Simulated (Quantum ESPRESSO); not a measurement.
Entries from a set of simulations; values are calculated unless marked as measured.

### CaC2 (R-3m): third-order response

Symmetry: R-3m, No. 166, trigonal system. The conventional cell has a = 3.769 Å, b = 3.769 Å, c = 11.567 Å, α = 90.00°, β = 90.00°, γ = 120.00°. Ca has 6 C at 2.54 Å nearest. C has 1 C at 1.25 Å and 3 Ca at 2.54 Å nearest. Farther neighbours are not listed.

```
Ca C
1.0
     1.88445    1.08799    3.85583
    -1.88445    1.08799    3.85583
     0.00000   -2.17598    3.85583
Ca C
1 2
Direct
  0.00000 0.00000 0.00000
  0.55392 0.55392 0.55392
  0.44608 0.44608 0.44608
```

- method: DFT LDA, scalar-relativistic, plane waves, PseudoDojo norm-conserving pseudopotentials
- program: Quantum ESPRESSO 8.0 development, patched
- settings of one run: cutoff 82 Ry, 6×6×6 k-mesh, fixed occupations, response threshold 1.00e-18, field response on, Raman on, q point (0, 0, 0)
- notes: These are harmonic frequencies at zero temperature: anharmonic shifts and linewidths and thermal expansion are left out. The structure comes from a database and need not be the phase that is stable at ambient conditions.
- space group after relaxation: R-3m
- volume per atom: 15.8 Å³
- gap on the k-mesh: 2.39 eV
- highest optical zone-centre mode (no LO-TO term): 1928 cm⁻¹
- lowest optical zone-centre mode: 243.2 cm⁻¹
- highest mode moved by the LO-TO term: 433.1 cm⁻¹
- mean high-frequency dielectric constant: 4.01
- largest Born charge in size (third of the trace): 2.36 e
- mean static dielectric constant: 9.27
- imaginary optical modes at the zone centre (no q mesh in this session): none

The largest Raman activity of CaC2 (R-3m) lies at 1928 cm⁻¹ and the strongest infrared line at 291 cm⁻¹ (transverse modes). At the LDA level the optical modes of CaC2 (R-3m) at the zone centre (no LO-TO term) run from 243 to 1928 cm⁻¹.

Wall times in the study that this comes from, which may hold more runs than are used here (LDA, CaC2, 3 atoms, k-mesh 6×6×6), on shared hosts:

| program | run | cutoff | hardware | runs | wall time |
| --- | --- | --- | --- | --- | --- |
| Quantum ESPRESSO's pw.x | SCF | 82 Ry | 4 MPI ranks of Intel Xeon Platinum 8488C (Sapphire Rapids) | 2 | 7.2 to 9.8 s each |
| Quantum ESPRESSO's pw.x | cell relaxation | 98 Ry | 4 MPI ranks of Intel Xeon Platinum 8488C (Sapphire Rapids) | 1 | 91 s |
| Quantum ESPRESSO's ph.x | phonons by linear response | 82 Ry | 4 MPI ranks of Intel Xeon Platinum 8488C (Sapphire Rapids) | 1 | 8.5 min |
| Quantum ESPRESSO's dynmat.x | zone-centre modes, IR and Raman | 82 Ry | 1 thread of Intel Xeon Platinum 8488C (Sapphire Rapids) | 5 | 0.62 to 0.66 s each |
| Quantum ESPRESSO's dynmat.x | zone-centre modes, IR and Raman (altered settings) | 82 Ry | 1 thread of Intel Xeon Platinum 8488C (Sapphire Rapids) | 1 | 0.63 s |

Each time is that of one step. Some steps read the files of earlier runs, which need not all be listed here.

[Host names and launcher messages were left out of these logs when they were recorded.]

[Logs are printed without paths, hosts, clocks, repeated set-up lines and the standing remarks that a program may print on its own settings, such as how far it seeks lower states.]

[Hosts, paths, dates, database ids (printed as entryN), source tags and the programs' standing remarks are cut or masked in the printed files.]
